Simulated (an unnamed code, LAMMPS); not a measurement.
# How settings change the result for liquid 68TiO2-32SiO2 (mol %) at 3000 K (93 atoms)

Aim: see how far forces, energy, pressure and gap of liquid 68TiO2-32SiO2 (mol %) at 3000 K (93 atoms) move when the settings change, and what each change costs. A setting counts as converged where the r.m.s. difference of forces stays under 1 % of the r.m.s. force.

Calculated with the unnamed code; Kohn-Sham DFT, PBE, PAW (set soft_2), plane waves.

Most raw output is cut from this account.

### Step 1. The structure

The cell holds 93 atoms: 21 Ti, 10 Si and 62 O. Its edges and angles: a = 10.723 Å, b = 10.723 Å, c = 10.723 Å, α = 90.0°, β = 90.0°, γ = 90.0°. 93 atoms (21 Ti, 10 Si, 62 O) placed at random at 3.07 g/cm³, melted at 4000 K for 10 ps at fixed volume with the Morse and Coulomb pair potential with partial charges (Pedone, Malavasi, Menziani, Cormack and Segre, J. Phys. Chem. B 110, 11780 (2006)). Snapshot at the end of a hold of 10 ps at 3000 K and fixed volume.

Before any run, some limits are plain. The network of bonds at the start is that of the classical potential that made the cell, and needn't be the one that DFT or experiment would give. The main run has no spin polarisation, so moments on Ti can't form in it, and no Hubbard term. Only the Γ point is sampled in the main run, in a cell whose shortest periodic width is 11 Å.

### Step 2. Making the structure

A classical potential makes the cell, at a small fraction of what the same run would cost in DFT.

This step: classical MD, Morse and Coulomb pair potential with partial charges (Pedone, Malavasi, Menziani, Cormack and Segre, J. Phys. Chem. B 110, 11780 (2006)) (LAMMPS 22 Jul 2025 - Update 4).

Input file in.lmp:

```
# melt-quench of Ti21Si10O62
units metal
atom_style charge
boundary p p p
region box block 0 10.7230 0 10.7230 0 10.7230
create_box 3 box
mass 1 47.8670   # Ti
mass 2 28.0850   # Si
mass 3 15.9990   # O
create_atoms 1 random 21 561353 NULL overlap 1.5 maxtry 2000
create_atoms 2 random 10 561360 NULL overlap 1.5 maxtry 2000
create_atoms 3 random 62 561367 NULL overlap 1.5 maxtry 2000
pair_style hybrid/overlay pedone 5.5 coul/long 8.0
pair_coeff * * coul/long
pair_coeff 1 3 pedone 0.024235 2.254703 2.708943 1   # Ti-O
pair_coeff 2 3 pedone 0.340554 2.006700 2.100000 1   # Si-O
pair_coeff 3 3 pedone 0.042395 1.379316 3.618701 22   # O-O
set type 1 charge 2.4
set type 2 charge 2.4
set type 3 charge -1.2
kspace_style pppm 1.0e-4
neigh_modify delay 0 every 1 check yes
thermo_style custom step time temp pe press density
thermo_modify norm yes
timestep 0.002
thermo 100
min_style cg
minimize 1e-4 1e-4 200 2000
reset_timestep 0
velocity all create 4000 561354 mom yes dist gaussian
fix lim all nve/limit 0.05
fix lan all langevin 4000 4000 0.2 561355 zero yes
thermo 500
run 1000 post no
# [... 10 lines left out ...]
compute msd all msd com yes
thermo 1250
fix md all nvt temp 3000 3000 0.2
run 5000 post no
print "== T3000: mean square displacement over the hold $(c_msd[4]:%.2f) A^2"
unfix md
uncompute msd
write_dump all custom T3000.dump id type xs ys zs modify sort id
```

Command:

```
lmp -in in.lmp -log none -nocite
```

### Step 3. Plane-wave single point

The first run fixes the reference, at a cutoff of 420 eV.

Input file input.yaml:

```yaml
crystal:
  lattice:
    - [10.723, 0.0, 0.0]
    - [0.0, 10.723, 0.0]
    - [0.0, 0.0, 10.723]
  atoms:
    - { symbol: Ti, position: [0.12973, 0.09004, 0.07541] }
    - { symbol: Ti, position: [0.6145, 0.49149, 0.54978] }
    - { symbol: Ti, position: [0.82461, 0.26475, 0.12622] }
    - { symbol: Ti, position: [0.63337, 0.76884, 0.99257] }
    - { symbol: Ti, position: [0.16942, 0.83428, 0.43621] }
    - { symbol: Ti, position: [0.50854, 0.86461, 0.24637] }
    - { symbol: Ti, position: [0.33843, 0.15769, 0.74104] }
    - { symbol: Ti, position: [0.83354, 0.16619, 0.76098] }
    - { symbol: Ti, position: [0.49403, 0.08726, 0.01473] }
    - { symbol: Ti, position: [0.56895, 0.83861, 0.66488] }
    - { symbol: Ti, position: [0.59666, 0.39539, 0.09744] }
    - { symbol: Ti, position: [0.12085, 0.34485, 0.95557] }
    - { symbol: Ti, position: [0.30138, 0.77998, 0.07851] }
    - { symbol: Ti, position: [0.83265, 0.25503, 0.4662] }
    - { symbol: Ti, position: [0.29082, 0.55581, 0.45987] }
    - { symbol: Ti, position: [0.58196, 0.14505, 0.51746] }
    - { symbol: Ti, position: [0.10828, 0.93295, 0.7261] }
    - { symbol: Ti, position: [0.98963, 0.72528, 0.97439] }
    - { symbol: Ti, position: [0.05249, 0.5901, 0.71978] }
    - { symbol: Ti, position: [0.78322, 0.46757, 0.87452] }
    - { symbol: Ti, position: [0.30203, 0.50263, 0.15257] }
    - { symbol: Si, position: [0.10066, 0.32202, 0.54343] }
    - { symbol: Si, position: [0.47858, 0.44814, 0.7991] }
    - { symbol: Si, position: [0.87329, 0.99586, 0.98058] }
    - { symbol: Si, position: [0.67649, 0.61101, 0.30272] }
    - { symbol: Si, position: [0.93327, 0.72957, 0.26561] }
    - { symbol: Si, position: [0.36367, 0.70971, 0.77071] }
    - { symbol: Si, position: [0.42245, 0.22033, 0.27616] }
    - { symbol: Si, position: [0.83819, 0.71427, 0.58998] }
    - { symbol: Si, position: [0.79809, 0.93168, 0.38008] }
    - { symbol: Si, position: [0.1611, 0.1337, 0.35203] }
    - { symbol: O, position: [0.16578, 0.19688, 0.94168] }
    - { symbol: O, position: [0.05622, 0.70796, 0.35015] }
    - { symbol: O, position: [0.78123, 0.05224, 0.87156] }
    - { symbol: O, position: [0.56013, 0.84116, 0.84857] }
    - { symbol: O, position: [0.23372, 0.50384, 0.30391] }
    - { symbol: O, position: [0.14284, 0.98658, 0.36633] }
    - { symbol: O, position: [0.13202, 0.48618, 0.52767] }
    - { symbol: O, position: [0.05188, 0.81449, 0.85853] }
    - { symbol: O, position: [0.95003, 0.58246, 0.88878] }
    - { symbol: O, position: [0.41036, 0.10451, 0.8957] }
    - { symbol: O, position: [0.57368, 0.98644, 0.58943] }
    - { symbol: O, position: [0.61454, 0.23403, 0.08399] }
    - { symbol: O, position: [0.457, 0.17896, 0.61484] }
    - { symbol: O, position: [0.92874, 0.32272, 0.57003] }
    - { symbol: O, position: [0.25449, 0.41193, 0.02667] }
    - { symbol: O, position: [0.84088, 0.82064, 0.47568] }
    - { symbol: O, position: [0.36212, 0.77553, 0.91698] }
    - { symbol: O, position: [0.11421, 0.13092, 0.22113] }
    - { symbol: O, position: [0.39981, 0.14937, 0.16356] }
    - { symbol: O, position: [0.69349, 0.61896, 0.93919] }
    - { symbol: O, position: [0.10551, 0.86967, 0.56858] }
    - { symbol: O, position: [0.79695, 0.27123, 0.28616] }
    - { symbol: O, position: [0.74092, 0.16476, 0.6194] }
    - { symbol: O, position: [0.61456, 0.62452, 0.43887] }
    - { symbol: O, position: [0.80508, 0.55747, 0.59166] }
    - { symbol: O, position: [0.61977, 0.45858, 0.71698] }
    - { symbol: O, position: [0.9928, 0.06457, 0.7369] }
    - { symbol: O, position: [0.76642, 0.40051, 0.02552] }
    - { symbol: O, position: [0.11553, 0.45408, 0.81151] }
    - { symbol: O, position: [0.28963, 0.71175, 0.43391] }
    - { symbol: O, position: [0.42613, 0.7461, 0.64942] }
    - { symbol: O, position: [0.64848, 0.49012, 0.21847] }
    - { symbol: O, position: [0.14256, 0.67593, 0.07491] }
    - { symbol: O, position: [0.6644, 0.34248, 0.49526] }
    - { symbol: O, position: [0.64386, 0.93533, 0.34411] }
    - { symbol: O, position: [0.83773, 0.84809, 0.97413] }
    - { symbol: O, position: [0.41127, 0.36968, 0.19538] }
    - { symbol: O, position: [0.86245, 0.11294, 0.0744] }
    - { symbol: O, position: [0.22926, 0.96433, 0.0951] }
    - { symbol: O, position: [0.53461, 0.91188, 0.07867] }
    - { symbol: O, position: [0.38795, 0.64464, 0.12951] }
    - { symbol: O, position: [0.38352, 0.32833, 0.80692] }
    - { symbol: O, position: [0.31143, 0.15875, 0.37568] }
    - { symbol: O, position: [0.22703, 0.71024, 0.73808] }
    - { symbol: O, position: [0.80963, 0.65392, 0.32774] }
    - { symbol: O, position: [0.63166, 0.71672, 0.1858] }
    - { symbol: O, position: [0.95421, 0.70283, 0.64682] }
    [... 9 atom lines left out ...]
    - { symbol: O, position: [0.00508, 0.00742, 0.98317] }
    - { symbol: O, position: [0.34825, 0.85188, 0.24488] }
    - { symbol: O, position: [0.2718, 0.99846, 0.73792] }
    - { symbol: O, position: [0.83953, 0.06268, 0.42732] }
    - { symbol: O, position: [0.5444, 0.18263, 0.35975] }
    - { symbol: O, position: [0.93315, 0.67126, 0.13951] }
kpoints:
  mp_grid: { grid: [1, 1, 1] }
hamiltonian:
  xc: pbe
scf:
  occupations: { method: fixed }
output:
  forces: true
  stress: true
  populations: intrinsic
  dos:
    method: { smearing: { sigma: 0.15 } }
    de: 0.1
    projected: { site_lists: { O: [O], Si: [Si], Ti: [Ti] } }
  eigenvalues: true
  write_density: true
  write_potential: true
  volumetric_format: npy
```

Command:

```
dft run input.yaml --threads 4 --pin off --max-ram 8192MiB --backend cpu --events-out ev --progress --plain --runs-dir out
```

Wall time 28 s (4 threads of Arm Neoverse V2, shared host); peak memory 1.7 GiB.

The run gave:

- free energy: -94109.0730 eV
- free energy per atom: -1011.9255 eV/atom
- SCF cycles: 16
- pressure: 6.466 GPa
- r.m.s. force component: 2.974 eV/Å
- longest force: 15.8 eV/Å
- Fermi energy: 5.71 eV
- gap (highest filled to lowest empty level): 0.7179 eV

The r.m.s. force component of 3.0 eV/Å and the pressure of 6.5 GPa set the scale for the differences below.

### Step 4. Functional HSE06

HSE06 mixes in a quarter of exact exchange at short range, which counters self-interaction, at a higher cost.

This step: Kohn-Sham DFT, HSE06, PAW (set soft_2), plane waves (unnamed code).

input.yaml, the sections that differ from step 3:

```yaml
hamiltonian:
  xc: hse06
output:
  forces: true
  stress: true
  populations: true
  dos:
    method: { smearing: { sigma: 0.15 } }
    de: 0.1
    projected: { site_lists: { O: [O], Si: [Si], Ti: [Ti] } }
  eigenvalues: true
# crystal, kpoints, scf: as in step 3
```

It took 8 min on 4 threads; peak memory 4.4 GiB.

The program notes that the exchange threshold is loose for the stress and the SCF threshold is loose for the stress.

Forces differ from the reference by 252 meV/Å r.m.s., 8.5 % of their size; the pressure by -5.8 GPa and the gap by +1.3 eV. It took 8 min and 37 cycles; the reference's time can't be set against it, since the two runs asked for unlike analyses.

Read from the output:

```yaml
free_energy: -94092.0101 eV
free_energy_per_atom: -1011.7420 eV/atom
scf_cycles: 37
pressure: 0.7011 GPa
r_m_s_force_component: 2.972 eV/Å
longest_force: 16.04 eV/Å
fermi_energy: 4.832 eV
spacing_of_highest_filled_and_lowest_empty_level: 2.025 eV
spilling_of_the_projection: 0.006751
```

Length of the force by element and coordination:

```csv
element,coordination,atoms,mean length of the force (eV/Å),spread,least,most
O,all,62,3.33,2.88,0.684,13.6
O,2,51,3.52,3.11,0.684,13.6
O,3,11,2.43,0.948,0.797,3.89
Si,all,10,8.04,3.67,3.60,16.0
Ti,all,21,4.36,1.96,0.824,8.00
Ti,4,10,4.67,2.22,1.22,8.00
Ti,5,11,4.08,1.64,0.824,6.81
```

Löwdin charges by element and coordination (they lack the spilled electrons, 0.048 e an atom on average):

```csv
element,coordination,atoms,mean charge (e),spread,least,most
O,all,62,-0.733,0.0858,-0.884,-0.444
O,2,51,-0.730,0.0896,-0.884,-0.444
O,3,11,-0.745,0.0643,-0.816,-0.585
Si,all,10,1.75,0.0337,1.71,1.84
Ti,all,21,1.54,0.0547,1.44,1.63
Ti,4,10,1.53,0.0479,1.44,1.61
Ti,5,11,1.56,0.0558,1.47,1.63
```

States in the cell by windows of 1 eV, zero at the Fermi level; the larger projections on atomic orbitals stand beside the total:

```csv
from (eV),to (eV),total,O p,Ti d
-10,-9,4.0,2.7,0.1
-9,-8,5.7,3.9,0.3
-8,-7,13.4,9.5,1.3
-7,-6,37.7,27.9,5.2
-6,-5,53.5,40.4,8.6
-5,-4,69.6,55.4,10.2
-4,-3,62.4,53.0,6.3
-3,-2,59.2,52.4,4.5
-2,-1,50.3,46.0,2.7
-1,0,12.8,11.8,0.6
0,1,1.4,1.2,0.1
1,2,0.8,0.1,0.8
2,3,28.2,2.7,24.3
3,4,39.8,5.0,31.8
4,5,51.7,8.1,38.7
```

With fixed occupations the program's Fermi level is the highest filled level; weight inside the gap is the broadening of levels at its edges.

Between -26 and -10 eV lie 126 more states.

The stored curve holds about 496 of the 664 electrons; the rest, give or take the few that broadening carries across the Fermi level, lie in deeper levels below its range.

The levels nearest the highest filled one (over half full), pooled over k-points and spins:

```csv
level less the highest filled one (eV),occupation
-0.932,2
-0.929,2
-0.913,2
-0.846,2
-0.663,2
0,2
2.02,0
2.06,0
2.18,0
2.24,0
2.27,0
2.39,0
```

### Step 5. Cutoff 600 eV

The basis is enlarged, to see how much basis error the reference still holds. It goes from 420 to 600 eV.

This step: Kohn-Sham DFT, PBE, PAW (set soft_2), plane waves (unnamed code).

input.yaml, the sections that differ from step 4:

```yaml
hamiltonian:
  xc: pbe
output:
  forces: true
  stress: true
  populations: true
  dos:
    method: { smearing: { sigma: 0.1 } }
    de: 0.1
    projected: { site_lists: { O: [O], Si: [Si], Ti: [Ti] } }
  eigenvalues: true
basis:
  ecutwfc: "600 eV"
# crystal, kpoints, scf: as in step 4
```

Wall time 42 s (4 threads); peak memory 2.7 GiB; 2.7 min of CPU time.

Forces differ from the reference by 2.6 meV/Å r.m.s., 0.088 % of their size, well within a tolerance of 1 %; the energy by -4.2 meV/atom. It took 42 s and 16 cycles; the reference's time can't be set against it, since the two runs asked for unlike analyses.

### Step 6. Functional PBEsol

PBEsol restores the gradient expansion of exchange for slowly varying densities and usually gives shorter bonds in solids than PBE.

This step: Kohn-Sham DFT, PBEsol, PAW (set soft_2), plane waves (unnamed code).

input.yaml, the sections that differ from step 5:

```yaml
hamiltonian:
  xc: pbesol
output:
  forces: true
  stress: true
  populations: true
  dos:
    method: { smearing: { sigma: 0.08 } }
    de: 0.1
    projected: { site_lists: { O: [O], Si: [Si], Ti: [Ti] } }
  eigenvalues: true
# crystal, kpoints, scf: as in step 5
# basis: removed
```

Run time: 26 s. Hardware: 4 threads; peak memory 1.7 GiB.

Forces differ from the reference by 84 meV/Å r.m.s., 2.8 % of their size; the pressure by -4.1 GPa and the gap by +0.024 eV.

### Step 7. K-mesh 2×2×2

A denser mesh tests the sampling of the Brillouin zone.

This step: Kohn-Sham DFT, PBE, PAW (set soft_2), plane waves (unnamed code).

input.yaml, the sections that differ from step 6:

```yaml
kpoints:
  mp_grid: { grid: [2, 2, 2] }
hamiltonian:
  xc: pbe
output:
  forces: true
  stress: true
  populations: true
  dos:
    method: { smearing: { sigma: 0.15 } }
    de: 0.1
    projected: { site_lists: { O: [O], Si: [Si], Ti: [Ti] } }
  eigenvalues: true
# crystal, scf: as in step 6
```

Wall time 3.9 min (4 threads); peak memory 6 GiB.

The program notes that it cut back its work space to fit the memory limit.

Forces differ from the reference by 9.6 meV/Å r.m.s., 0.32 % of their size, within a tolerance of 1 %; the energy by -0.25 meV/atom and the gap by -0.016 eV. It took 3.9 min and 16 cycles; the reference's time can't be set against it, since the two runs asked for unlike analyses.

### Step 8. All settings compared

Each row is set against the plane-wave reference (Kohn-Sham DFT, PBE, PAW (set soft_2), plane waves; r.m.s. force component 2.97 eV/Å). Energies are set beside the reference only for runs with its functional, potentials and electron count. The program adds a Pulay correction for the finite basis to its stress, so pressure follows the cutoff otherwise than in a code without one. Times are for 4 threads of Arm Neoverse V2, shared host. The reference's time includes grids, which some other runs skip.

```csv
run,"Δ force, r.m.s. (meV/Å)",share of r.m.s. force (%),Δ energy (meV/atom),Δ pressure (GPa),Δ gap (eV),cycles,time,host memory (GiB)
reference,-,-,-,-,-,16,28 s,1.7
functional HSE06,252,8.46,-,-5.76,1.31,37,8 min,4.4
cutoff 600 eV,2.62,0.088,-4.22,-0.006,1.0e-4,16,42 s,2.7
functional PBEsol,83.8,2.82,-,-4.12,0.0242,16,26 s,1.7
k-mesh 2×2×2,9.63,0.324,-0.252,-0.0035,-0.0164,16,3.9 min,6.0
```

(Continued in part 2 of 2.)

[Logs are printed without paths, hosts, clocks, repeated set-up lines and the standing remarks that a program may print on its own settings, such as how far it seeks lower states.]

[Hosts, paths, dates, database ids (printed as entryN), source tags and the programs' standing remarks are cut or masked in the printed files.]
